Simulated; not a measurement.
**Optical response of LiTaO3**

Wanted: where LiTaO3 starts to absorb, how strongly, and its refractive index.

Method: DFT, PBE, plane-wave PAW, default files, scalar-relativistic, independent-particle optical response without local fields.

This is a report of a sequence of runs, with most program output left out.

## 1. Set-up

It takes space group R3c (No. 161, trigonal). Conventional cell: a = 5.154 Å, b = 5.154 Å, c = 13.783 Å, α = 90.00°, β = 90.00°, γ = 120.00°. Ta has 6 O at 1.91 to 2.07 Å nearest. Nearest to O lie 2 Ta at 1.91 to 2.07 Å and 2 Li at 2.04 to 2.31 Å. Li has 6 O at 2.04 to 2.31 Å nearest. Farther neighbours and most contacts between anions are not listed.

## 2. Ground state and bands

The self-consistent density comes first; it also tells whether there is a gap, which decides the occupations and the need for a Drude term.

This step: DFT, PBE, plane-wave PAW, default files, scalar-relativistic, ground state.

Contents of input.yaml:

```yaml
crystal:
  lattice:
    - [2.577, 1.4878316437, 4.5943333333]
    - [-2.577, 1.4878316437, 4.5943333333]
    - [0.0, -2.9756632874, 4.5943333333]
  atoms:
    - { symbol: Ta, position: [0.4991, 0.4991, 0.4991] }
    - { symbol: Ta, position: [0.9991, 0.9991, 0.9991] }
    - { symbol: O, position: [0.1363, 0.77357, 0.38073] }
    - { symbol: O, position: [0.77357, 0.38073, 0.1363] }
    - { symbol: O, position: [0.38073, 0.1363, 0.77357] }
    - { symbol: O, position: [0.88073, 0.27357, 0.6363] }
    - { symbol: O, position: [0.6363, 0.88073, 0.27357] }
    - { symbol: O, position: [0.27357, 0.6363, 0.88073] }
    - { symbol: Li, position: [0.2192, 0.2192, 0.2192] }
    - { symbol: Li, position: [0.7192, 0.7192, 0.7192] }
kpoints:
  mp_grid: { grid: [5, 5, 5] }
  band_path:
    path:
      - [[0.0, 0.0, 0.0], [0.5, 0.0, 0.0], [0.5, 0.23658182, -0.23658182]]
      - [[0.76341818, 0.5, 0.23658182], [0.5, 0.5, 0.5], [0.0, 0.0, 0.0], [0.36829091, 0.0, -0.36829091]]
      - [[0.63170909, 0.36829091, 0.0], [0.5, 0.5, 0.0], [0.63170909, 0.63170909, 0.23658182], [0.5, 0.5, 0.5]]
      - [[0.5, 0.0, 0.0], [0.76341818, 0.36829091, 0.36829091]]
    npoints: 6
scf:
  occupations: { method: fermi_dirac, width: 0.05 }
  n_extra_bands: 14
hamiltonian:
  xc: pbe
  pseudopotentials: { kind: paw }
output:
  forces: true
  stress: true
  populations: true
  write_bands: true
```

The run is started by

```
dft run input.yaml --threads 4 --pin off --max-ram 8192MiB --backend cpu --events-out ev --progress --plain --runs-dir out
```

The job ended after 4 s (4 threads of Intel Xeon Platinum 8488C (Sapphire Rapids), shared host; peak memory 0.59 GiB; 15 s of CPU time).

This step gave:

```
free energy                  : -23690.7310 eV
Fermi energy                 : 9.681 eV
gap by band count            : 3.915 eV
electrons                    : 68
symmetry operations          : 6
pressure                     : 5.241 GPa
gap on the k-mesh            : 3.915 eV
volume                       : 105.7 Å³
gap on the path              : 3.909 eV
least direct gap on the path : 3.929 eV
```

There is a gap, 3.91 eV on the path, so no carriers' term is needed. The cell is left with a pressure of 5.2 GPa and forces up to 0.22 eV/Å, as it stands unrelaxed at this level.

Electronic bands along the path, in eV, zero at the Fermi level; v1 is the highest filled band, c1 the lowest empty one:

| point | v4 | v3 | v2 | v1 | c1 | c2 | c3 | c4 |
| --- | --- | --- | --- | --- | --- | --- | --- | --- |
| Γ | -2.47 | -2.34 | -2.00 | -2.00 | 1.93 | 1.93 | 2.27 | 3.97 |
| halfway | -2.38 | -2.33 | -2.17 | -2.06 | 2.20 | 2.24 | 2.65 | 3.88 |
| L | -2.33 | -2.33 | -2.22 | -2.22 | 2.71 | 2.71 | 3.38 | 3.38 |
| halfway | -2.45 | -2.45 | -2.19 | -2.19 | 2.48 | 2.48 | 3.39 | 3.39 |
| B1 | -2.66 | -2.66 | -2.29 | -2.29 | 2.48 | 2.48 | 3.33 | 3.33 |
| jump to B | -2.66 | -2.66 | -2.29 | -2.29 | 2.48 | 2.48 | 3.33 | 3.33 |
| halfway | -2.55 | -2.55 | -2.27 | -2.27 | 2.88 | 2.88 | 3.46 | 3.46 |
| Z | -2.28 | -2.28 | -2.28 | -2.28 | 3.29 | 3.29 | 3.58 | 3.58 |
| halfway | -2.51 | -2.51 | -2.00 | -2.00 | 2.53 | 2.53 | 2.58 | 4.08 |
| Γ | -2.47 | -2.34 | -2.00 | -2.00 | 1.93 | 1.93 | 2.27 | 3.97 |
| halfway | -2.43 | -2.32 | -2.27 | -2.02 | 2.26 | 2.53 | 2.66 | 3.57 |
| X | -2.80 | -2.50 | -2.41 | -2.13 | 2.12 | 2.65 | 3.31 | 3.37 |
| jump to Q | -2.80 | -2.50 | -2.41 | -2.13 | 2.12 | 2.65 | 3.31 | 3.37 |
| halfway | -2.81 | -2.62 | -2.39 | -2.18 | 2.00 | 2.64 | 3.27 | 3.33 |
| F | -2.84 | -2.55 | -2.41 | -2.24 | 1.99 | 2.63 | 3.23 | 3.30 |
| halfway | -2.80 | -2.70 | -2.46 | -2.19 | 2.11 | 2.64 | 3.29 | 3.31 |
| P1 | -2.78 | -2.75 | -2.48 | -2.14 | 2.40 | 2.67 | 3.26 | 3.45 |
| halfway | -2.50 | -2.44 | -2.40 | -2.20 | 2.87 | 3.04 | 3.37 | 3.57 |
| Z | -2.28 | -2.28 | -2.28 | -2.28 | 3.29 | 3.29 | 3.58 | 3.58 |
| jump to L | -2.33 | -2.33 | -2.22 | -2.22 | 2.71 | 2.71 | 3.38 | 3.38 |
| halfway | -2.53 | -2.46 | -2.33 | -2.14 | 2.58 | 2.71 | 3.20 | 3.54 |
| P | -2.78 | -2.75 | -2.48 | -2.14 | 2.40 | 2.67 | 3.26 | 3.45 |

## 3. Spectrum

With the density converged, the vertical transitions are summed over the zone.

This step: DFT, PBE, plane-wave PAW, default files, scalar-relativistic, independent-particle optical response without local fields.

input.yaml, the sections that differ from step 2:

```yaml
kpoints:
  mp_grid: { grid: [5, 5, 5] }
scf:
  occupations: { method: fixed }
output:
  optics:
    e_range: [0, 14]
    de: 0.05
    sigma: 0.1
    nscf_kmesh: { grid: [6, 6, 6] }
    bands: { spectra_wanted_up_to: 14 }
# crystal, hamiltonian: as in step 2
```

Elapsed: 32 s, on 4 threads; peak memory 1.5 GiB; 2 min of CPU time.

This step gave:

- electronic dielectric constant ε∞, mean over x, y and z (by symmetry where fewer were run): 5.219
- absorption onset, first axis (α over 10⁴ cm⁻¹, or the direct gap if that lies higher): 3.935 eV
- main peak of Im epsilon, first axis: 5.694 eV
- least direct gap on the mesh: 3.929 eV
- bands summed: 70
- spectra valid up to: 23.24 eV
- program's estimate of the k-sum error in Im epsilon: 0.14 %
- electrons in the f-sum: 41.48

Table of Im ε by photon energy; read off at these points:

| photon energy (eV) | E ∥ x or y | E ∥ z |
| --- | --- | --- |
| 3.750 | 8.8e-4 | 4.0e-5 |
| 4.000 | 0.316 | 0.0635 |
| 4.250 | 1.60 | 1.02 |
| 4.500 | 5.63 | 6.47 |
| 4.750 | 7.34 | 9.71 |
| 4.950 | 8.48 | 10.2 |
| 5.000 | 8.73 | 10.0 |
| 5.050 | 8.75 | 9.47 |
| 5.250 | 8.00 | 6.45 |
| 5.500 | 8.40 | 5.27 |
| 5.700 | 9.20 | 7.07 |
| 5.750 | 8.96 | 7.57 |
| 5.950 | 7.87 | 8.63 |
| 6.000 | 8.01 | 8.60 |
| 6.250 | 7.60 | 6.67 |
| 6.500 | 5.23 | 5.41 |
| 6.750 | 4.21 | 3.77 |
| 7.000 | 3.46 | 2.59 |
| 7.250 | 2.77 | 1.89 |
| 7.500 | 2.15 | 1.69 |
| 7.750 | 1.91 | 1.79 |
| 8.000 | 1.88 | 1.92 |
| 8.250 | 1.88 | 2.21 |
| 8.500 | 2.06 | 2.11 |
| 8.750 | 2.54 | 2.51 |
| 9.000 | 3.95 | 4.11 |
| 9.200 | 4.94 | 5.74 |
| 9.250 | 4.86 | 5.85 |
| 9.500 | 4.55 | 4.72 |
| 9.750 | 4.08 | 3.99 |
| 10.000 | 4.11 | 3.53 |
| 10.250 | 4.08 | 3.78 |
| 10.500 | 3.35 | 3.42 |
| 10.750 | 3.27 | 3.21 |
| 11.000 | 3.39 | 3.31 |
| 11.250 | 3.57 | 4.28 |
| 11.500 | 3.63 | 3.78 |
| 11.750 | 3.04 | 2.71 |
| 12.000 | 2.55 | 2.22 |
| 12.250 | 2.67 | 2.12 |
| 12.500 | 2.45 | 2.17 |
| 12.750 | 2.51 | 2.08 |
| 13.000 | 2.26 | 2.31 |
| 13.250 | 2.20 | 2.30 |
| 13.500 | 2.25 | 2.39 |
| 13.750 | 2.28 | 2.12 |
| 14.000 | 2.28 | 2.21 |

Re ε against photon energy:

| photon energy (eV) | E ∥ x or y | E ∥ z |
| --- | --- | --- |
| 0.0 | 5.26 | 5.14 |
| 0.5 | 5.28 | 5.16 |
| 1.0 | 5.36 | 5.23 |
| 1.5 | 5.49 | 5.36 |
| 2.0 | 5.69 | 5.56 |
| 2.5 | 6.00 | 5.86 |
| 3.0 | 6.49 | 6.34 |
| 3.5 | 7.33 | 7.17 |
| 4.0 | 9.43 | 9.14 |
| 4.5 | 11.4 | 13.2 |
| 5.0 | 7.47 | 4.56 |
| 5.5 | 5.01 | 4.35 |
| 6.0 | 2.21 | 2.07 |
| 6.5 | -1.02 | -0.742 |
| 7.0 | 0.106 | 0.00945 |
| 7.5 | 0.805 | 1.51 |
| 8.0 | 2.08 | 2.58 |
| 8.5 | 3.10 | 3.16 |
| 9.0 | 3.99 | 4.71 |
| 9.5 | 1.83 | 1.11 |
| 10.0 | 1.55 | 1.24 |
| 10.5 | 0.637 | 0.717 |
| 11.0 | 1.06 | 1.38 |
| 11.5 | 0.486 | -0.532 |
| 12.0 | 0.311 | 0.0142 |
| 12.5 | 0.385 | 0.428 |
| 13.0 | 0.335 | 0.717 |
| 13.5 | 0.488 | 0.494 |
| 14.0 | 0.330 | 0.151 |

The reflectivity at normal incidence has structure finer than the step of the table below, so its rows give means over 0.5 eV, whole bins alone (the curve runs from 0 to 14 eV). Peaks (eV: height): E ∥ x or y 6.40: 38.7, 10.30: 23.9, 11.65: 25.5; E ∥ z 4.60: 36.7, 6.05: 36.0, 9.35: 27.9, 11.50: 30.6.

Reflectivity at normal incidence against photon energy; means over each step:

| photon energy (eV) | E ∥ x or y (%) | E ∥ z (%) |
| --- | --- | --- |
| 0.5 | 15.5 | 15.1 |
| 1.0 | 15.7 | 15.3 |
| 1.5 | 16.1 | 15.7 |
| 2.0 | 16.8 | 16.4 |
| 2.5 | 17.7 | 17.3 |
| 3.0 | 19.1 | 18.7 |
| 3.5 | 21.3 | 20.9 |
| 4.0 | 26.0 | 25.6 |
| 4.5 | 32.4 | 34.8 |
| 5.0 | 33.1 | 34.7 |
| 5.5 | 33.3 | 26.7 |
| 6.0 | 34.7 | 34.3 |
| 6.5 | 34.9 | 34.1 |
| 7.0 | 25.0 | 22.2 |
| 7.5 | 14.4 | 9.38 |
| 8.0 | 9.80 | 10.7 |
| 8.5 | 12.4 | 13.1 |
| 9.0 | 20.2 | 21.4 |
| 9.5 | 23.2 | 25.7 |
| 10.0 | 22.3 | 20.9 |
| 10.5 | 21.4 | 20.8 |
| 11.0 | 20.2 | 19.7 |
| 11.5 | 23.7 | 28.1 |
| 12.0 | 20.7 | 21.1 |
| 12.5 | 19.0 | 16.1 |
| 13.0 | 18.0 | 15.5 |
| 13.5 | 16.6 | 17.2 |

Table of refractive index n and extinction k by photon energy:

| photon energy (eV) | n, E ∥ x or y | k, E ∥ x or y | n, E ∥ z | k, E ∥ z |
| --- | --- | --- | --- | --- |
| 0.0 | 2.29 | 0 | 2.27 | 0 |
| 0.5 | 2.30 | 0 | 2.27 | 0 |
| 1.0 | 2.31 | 0 | 2.29 | 0 |
| 1.5 | 2.34 | 0 | 2.31 | 0 |
| 2.0 | 2.39 | 0 | 2.36 | 0 |
| 2.5 | 2.45 | 0 | 2.42 | 0 |
| 3.0 | 2.55 | 0 | 2.52 | 0 |
| 3.5 | 2.71 | 0 | 2.68 | 0 |
| 4.0 | 3.07 | 0.0514 | 3.02 | 0.0105 |
| 4.5 | 3.47 | 0.811 | 3.74 | 0.865 |
| 5.0 | 3.08 | 1.42 | 2.79 | 1.80 |
| 5.5 | 2.72 | 1.54 | 2.36 | 1.11 |
| 6.0 | 2.29 | 1.75 | 2.34 | 1.84 |
| 6.5 | 1.47 | 1.78 | 1.54 | 1.76 |
| 7.0 | 1.34 | 1.30 | 1.14 | 1.14 |
| 7.5 | 1.24 | 0.863 | 1.37 | 0.615 |
| 8.0 | 1.56 | 0.603 | 1.70 | 0.563 |
| 8.5 | 1.85 | 0.558 | 1.87 | 0.566 |
| 9.0 | 2.19 | 0.902 | 2.34 | 0.877 |
| 9.5 | 1.84 | 1.24 | 1.73 | 1.37 |
| 10.0 | 1.72 | 1.19 | 1.58 | 1.12 |
| 10.5 | 1.42 | 1.18 | 1.45 | 1.18 |
| 11.0 | 1.52 | 1.12 | 1.58 | 1.05 |
| 11.5 | 1.44 | 1.26 | 1.28 | 1.48 |
| 12.0 | 1.20 | 1.06 | 1.06 | 1.05 |
| 12.5 | 1.20 | 1.02 | 1.15 | 0.945 |
| 13.0 | 1.14 | 0.987 | 1.25 | 0.923 |
| 13.5 | 1.18 | 0.952 | 1.21 | 0.986 |
| 14.0 | 1.15 | 0.993 | 1.09 | 1.02 |

Values under 1 per cm are given as 1. Absorption coefficient against photon energy:

| photon energy (eV) | E ∥ x or y (1/cm) | E ∥ z (1/cm) |
| --- | --- | --- |
| 0.000 | 1 | 1 |
| 0.500 | 1 | 1 |
| 1.000 | 1 | 1 |
| 1.500 | 1 | 1 |
| 2.000 | 1 | 1 |
| 2.500 | 1 | 1 |
| 3.000 | 1 | 1 |
| 3.500 | 1 | 1 |
| 4.000 | 20839 | 4255 |
| 4.500 | 3.7e5 | 3.9e5 |
| 5.000 | 7.2e5 | 9.1e5 |
| 5.500 | 8.6e5 | 6.2e5 |
| 6.000 | 1.1e6 | 1.1e6 |
| 6.500 | 1.2e6 | 1.2e6 |
| 7.000 | 9.2e5 | 8.1e5 |
| 7.500 | 6.6e5 | 4.7e5 |
| 8.000 | 4.9e5 | 4.6e5 |
| 8.500 | 4.8e5 | 4.9e5 |
| 9.000 | 8.2e5 | 8.0e5 |
| 9.500 | 1.2e6 | 1.3e6 |
| 10.000 | 1.2e6 | 1.1e6 |
| 10.500 | 1.3e6 | 1.3e6 |
| 11.000 | 1.2e6 | 1.2e6 |
| 11.500 | 1.5e6 | 1.7e6 |
| 12.000 | 1.3e6 | 1.3e6 |
| 12.500 | 1.3e6 | 1.2e6 |
| 13.000 | 1.3e6 | 1.2e6 |
| 13.500 | 1.3e6 | 1.3e6 |
| 14.000 | 1.4e6 | 1.4e6 |

Optical constants at common wavelengths, from n + ik = √ε:

| wavelength (nm) | n xy | k xy | R (%) xy | 1/α xy | n z | k z | R (%) z | 1/α z |
| --- | --- | --- | --- | --- | --- | --- | --- | --- |
| 1064 | 2.32 | 0.000 | 15.8 | over 1 mm | 2.29 | 0.000 | 15.4 | over 1 mm |
| 800 | 2.35 | 0.000 | 16.2 | over 1 mm | 2.32 | 0.000 | 15.8 | over 1 mm |
| 532 | 2.43 | 0.000 | 17.3 | over 1 mm | 2.40 | 0.000 | 16.9 | over 1 mm |
| 365 | 2.67 | 0.000 | 20.7 | over 1 mm | 2.64 | 0.000 | 20.3 | over 1 mm |
| 308 | 3.10 | 0.064 | 26.2 | 385 nm | 3.05 | 0.016 | 25.7 | 1.5 µm |
| 248 | 3.08 | 1.416 | 33.9 | 14 nm | 2.79 | 1.797 | 36.6 | 11 nm |
| 193 | 1.64 | 1.921 | 38.5 | 8.0 nm | 1.69 | 1.806 | 35.6 | 8.5 nm |

Rows near the edge hang on the gap, which this functional as a rule makes too small, and phonon-assisted absorption is left out.

Through 1 µm of it, D65 light comes out colourless, dimmed by reflection (x = 0.315, y = 0.332; 71 % transmitted).

At 1064 nm the birefringence n(z) − n(x) is -0.028: the crystal is uniaxial negative at this level.

The f-sum over the summed bands holds 41.5 of the cell's 68 electrons outside the frozen cores, 32 of which lie in bands more than 12 eV below the Fermi level, whose transitions come at higher energies. Up to 14 eV the strength has a mean oscillator energy of 7.6 eV, and these transitions give 82 % of ε∞ − 1 along x; the rest comes from higher ones.

## 4. Static response with local fields

A static field by perturbation theory: the induced potential is included, and the Born charges come with it.

This step: DFT, PBE, plane-wave PAW, default files, scalar-relativistic, static field response by perturbation theory with local fields.

Changes to input.yaml since step 3:

```diff
@@ -23,8 +23,2 @@
   pseudopotentials: { kind: paw }
-output:
-  optics:
-    e_range: [0, 14]
-    de: 0.05
-    sigma: 0.1
-    nscf_kmesh: { grid: [6, 6, 6] }
-    bands: { spectra_wanted_up_to: 14 }
+dielectric: {}
```

Elapsed: 33 s, on 4 threads; peak memory 1.1 GiB.

Read-outs, printed or worked out from the files:

* electronic dielectric constant ε∞, mean over x, y and z (by symmetry where fewer were run): 4.963

ε∞ with local fields:

```
4.95 0.00 0.00
0.00 4.95 0.00
0.00 0.00 5.00
```

Diagonal elements. Born, by row:

| atom | Z*xx (e) | Z*yy (e) | Z*zz (e) |
| --- | --- | --- | --- |
| Ta1 | 7.216 | 7.216 | 7.174 |
| Ta2 | 7.216 | 7.216 | 7.174 |
| O3 | -3.54 | -2.052 | -2.739 |
| O4 | -3.208 | -2.385 | -2.739 |
| O5 | -1.641 | -3.951 | -2.739 |
| O6 | -3.208 | -2.385 | -2.739 |
| O7 | -1.641 | -3.951 | -2.739 |
| O8 | -3.54 | -2.052 | -2.739 |
| Li9 | 1.173 | 1.173 | 1.043 |
| Li10 | 1.173 | 1.173 | 1.043 |

Mean Born charges are Ta +7.20, O -2.78 and Li +1.13, against formal valences of +5, -2 and +1. That of Ta exceeds its valence by 44 %, the mark of charge moving along hybridised bonds as the atoms shift.

## 5. Outcome

```yaml
gap_on_the_path: 3.91 eV
least_direct_gap_on_the_path: 3.93 eV
electronic_dielectric_constant_eps_infinity_mean_over_x_y_and_z_by_symmetry_where_fewer_were_run_independent_particles: 5.22
absorption_onset_first_axis_alpha_over_1e4_cm_minus1_or_the_direct_gap_if_that_lies_higher: 3.94 eV
main_peak_of_im_epsilon_first_axis: 5.69 eV
electronic_dielectric_constant_eps_infinity_mean_over_x_y_and_z_by_symmetry_where_fewer_were_run_static_response_with_local_fields: 4.96
```

What this shows: At this level (PBE, independent particles) LiTaO3 has a mean ε∞ = 5.22 (4.96 with local fields) and n = 2.31 at 1550 nm (E ∥ x); absorption sets in near 3.9 eV, and Im ε peaks at 5.7 eV (E ∥ x). The gap on the path, 3.91 eV, is indirect by a hair: the least direct gap lies 20 meV higher. Absorption passes 10⁴ cm⁻¹ from the direct gap on, 3.93 eV, in the ultraviolet, so the visible is passed. Distinct maxima of Im ε, read by a parabola through the highest points, lie at 5.03 eV (8.8), 5.69 eV (9.2), 9.20 eV (4.9) and 11.52 eV (3.6) for E ∥ x or y. The static values by axis are 5.26 (xy), 5.14 (z). The f-sum over the summed bands holds 41.5 of the cell's 68 electrons outside the frozen cores, 32 of which lie in bands more than 12 eV below the Fermi level, whose transitions come at higher energies. Up to 14 eV the strength has a mean oscillator energy of 7.6 eV, and these transitions give 82 % of ε∞ − 1 along x; the rest comes from higher ones. Through 1 µm of it, D65 light comes out colourless, dimmed by reflection (x = 0.315, y = 0.332; 71 % transmitted). At 1064 nm the birefringence n(z) − n(x) is -0.028: the crystal is uniaxial negative at this level. In the base spectrum excitons and phonon-assisted transitions are missing, and so are local fields; PBE gaps are as a rule too small, which pulls the onset down and ε∞ up. In the base run ε includes the program's bounded estimate of what the bands above those summed add. Spin-orbit coupling is left out although heavy atoms are present.

[Logs are printed without paths, hosts, clocks, repeated set-up lines and the standing remarks that a program may print on its own settings, such as how far it seeks lower states.]

[Hosts, paths, dates, database ids (printed as entryN), source tags and the programs' standing remarks are cut or masked in the printed files.]
